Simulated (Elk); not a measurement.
**SrFeO3: moments or none**

Aim: find out whether SrFeO3 carries moments when they start parallel, and what they gain.

Program: Elk 11.2.3 (patched build). Level of theory: PBE with U = 4.50 eV on Fe d; all-electron APW+lo, Dirac cores, scalar-relativistic bands. Results are calculated unless marked as measured.

**Measured values to reproduce.**

“Neutron diffraction study of spin and charge ordering in SrFeO(3-delta)” (2012, arxiv:1207.0921) reports for SrFeO3, cubic perovskite, by single-crystal neutron diffraction (floating-zone crystal annealed at 5 kbar oxygen, 2 K): moment (ordered Fe4+ moment in helical phase I) 2.96 ± 0.012 μB.

Report form: the programs' logs are mostly left out.

### 1. Set-up

The structure is cubic, space group Pm-3m (No. 221). The conventional cell has a = 3.829 Å, b = 3.829 Å, c = 3.829 Å, α = 90.00°, β = 90.00°, γ = 90.00°. Nearest to Sr lie 12 O at 2.71 Å. Nearest to Fe lie 6 O at 1.91 Å. Nearest to O lie 2 Fe at 1.91 Å and 4 Sr at 2.71 Å. Farther neighbours and most contacts between anions are not listed.

The cell comes from a database of computed structures and need not be the stable phase.

### 2. Run 1 (ferro +)

The parallel start comes first: it fits the smallest cell, keeps the most symmetry and shows whether parallel moments form. A Hubbard U of customary size acts on the open shell; it was not fitted to this crystal.

The last three numbers of an atom's line are a seed field in its sphere. It points against the wanted moment and shrinks by the factor reducebf each loop.

elk.in

```
tasks
  0
  33
  73

xctype
  20

rgkmax
  7.0

nempty
  12

swidth
  0.001837

reducebf
  0.6

epsengy
  1e-05

maxscl
  100

lmaxi
  3

lmaxo
  10

lmaxapw
  10

spinpol
  .true.

sppath
  './'

avec
  7.23540945153 0.00000000000 0.00000000000
  0.00000000000 7.23540945153 0.00000000000
  0.00000000000 0.00000000000 7.23540945153

atoms
  3
  'Sr.in'
  1
  0.0000000000 0.0000000000 0.0000000000   0.000000 0.000000 0.000000
  'Fe.in'
  1
  0.5000000000 0.5000000000 0.5000000000   0.000000 0.000000 -0.400000
  'O.in'
  3
  0.0000000000 0.5000000000 0.5000000000   0.000000 0.000000 0.000000
  0.5000000000 0.0000000000 0.5000000000   0.000000 0.000000 0.000000
  0.5000000000 0.5000000000 0.0000000000   0.000000 0.000000 0.000000

ngridk
  6 6 6

dft+u
  1 1
  2 2 0.165372 0.000000

plot3d
  0 0 0
  1 0 0
  0 1 0
  0 0 1
  20 20 20
```

Run with:

```
$ OMP_NUM_THREADS=2 elk
```

Elapsed: 25 min, on 2 threads of Intel Xeon Platinum 8375C at 2.90GHz (Ice Lake), shared host; peak memory 0.41 GiB.

Spin moment in the muffin-tin sphere by atom:

```
atom  spin moment in the muffin-tin sphere (μB)
 Sr1                                       0.01
 Fe2                                       3.71
  O3                                       0.07
  O4                                       0.07
  O5                                       0.07
```

Read from the output:

| Item | Value |
| --- | --- |
| density of states at the Fermi level | 0.4954 states/eV/cell |
| moment between the spheres | 0.1452 μB |
| magnetization | 4.079 μB |
| final state | ferromagnetic |

After 26 cycles the largest moment stands at 3.71 μB.

### 3. Run 2 (no spin polarisation)

This run holds no moments, which gives a state to set the others against.

elk.in, as its differences from that of step 2:

```diff
@@ -2,4 +2,2 @@
   0
-  33
-  73
 
@@ -16,5 +14,2 @@
   0.001837
-
-reducebf
-  0.6
 
@@ -35,5 +30,2 @@
 
-spinpol
-  .true.
-
 sppath
@@ -53,3 +45,3 @@
   1
-  0.5000000000 0.5000000000 0.5000000000   0.000000 0.000000 -0.400000
+  0.5000000000 0.5000000000 0.5000000000   0.000000 0.000000 0.000000
   'O.in'
@@ -66,8 +58 @@
   2 2 0.165372 0.000000
-
-plot3d
-  0 0 0
-  1 0 0
-  0 1 0
-  0 0 1
-  20 20 20
```

Run with:

```
$ OMP_NUM_THREADS=2 elk
```

Run time: 3.8 min. Hardware: 2 threads; peak memory 0.4 GiB; 7.4 min of CPU time.

Read from the output:

```
density of states at the Fermi level : 9.984 states/eV/cell
final state                          : non-magnetic (no spin polarisation)
```

It lies 2653 meV a seeded atom over the first start.

### 4. Ranking

These are free energies at a smearing of 0.05 eV, so its entropy term is in the differences. They are divided by the number of seeded atoms, so that cells of unlike size compare.

Orders:

```
               start    final state  typed order kept  energy over the lowest (meV a seeded atom)  largest sphere moment (μB)  net moment (μB a primitive cell)  DOS at the Fermi level (states/eV a primitive cell)  mesh matched  CPU time (s)
             ferro +  ferromagnetic               yes                                           0                       3.709                             4.079                                               0.4954           yes          2763
no spin polarisation   non-magnetic                 -                                        2653                           0                                 0                                                9.984           yes         445.2
```

### 5. Outcome

```yaml
lower_run: with moments
largest_site_moment: 3.71 μB
run_without_spin_seeds_over_the_lowest: 2653 meV a seeded atom
```

**Reading.** The crystal holds moments, up to 3.71 μB, and gains 2653 meV a seeded atom by them. Under a U a spinless open shell is left with part-filled orbitals, which the U penalises, so its energy is no clean measure of what the moments gain. No antiferromagnetic order was tried, so the session says nothing on how the moments order. Computed site moments are spin alone, inside the muffin-tin sphere; measured ones also hold the orbital part and what lies outside the sphere, and fluctuations can lower them. Under a U a part-filled d shell can order its orbitals; no such lower state was searched for, and the cell's symmetry can forbid it.

Computed beside measured:

```
        quantity  measured  PBE with U = 4.50 eV on Fe d
moment (Fe) (μB)      2.96                3.71 (+25.3 %)
```

Measured values from arxiv:1207.0921 (2012).

**Verdict.** The moment is off by +25.3 %. No cell relaxation is part of this session.

[Logs and program files are shortened in this print: banners, set-up blocks, solver, clock and traceback lines can be left out without a mark of their own.]

[Logs are printed without paths, hosts, clocks, repeated set-up lines and the standing remarks that a program may print on its own settings, such as how far it seeks lower states.]

[Hosts, paths, dates, database ids (printed as entryN), source tags and the programs' standing remarks are cut or masked in the printed files.]

[Where a cell is said to come from a database of computed structures, the database is the Materials Project.]
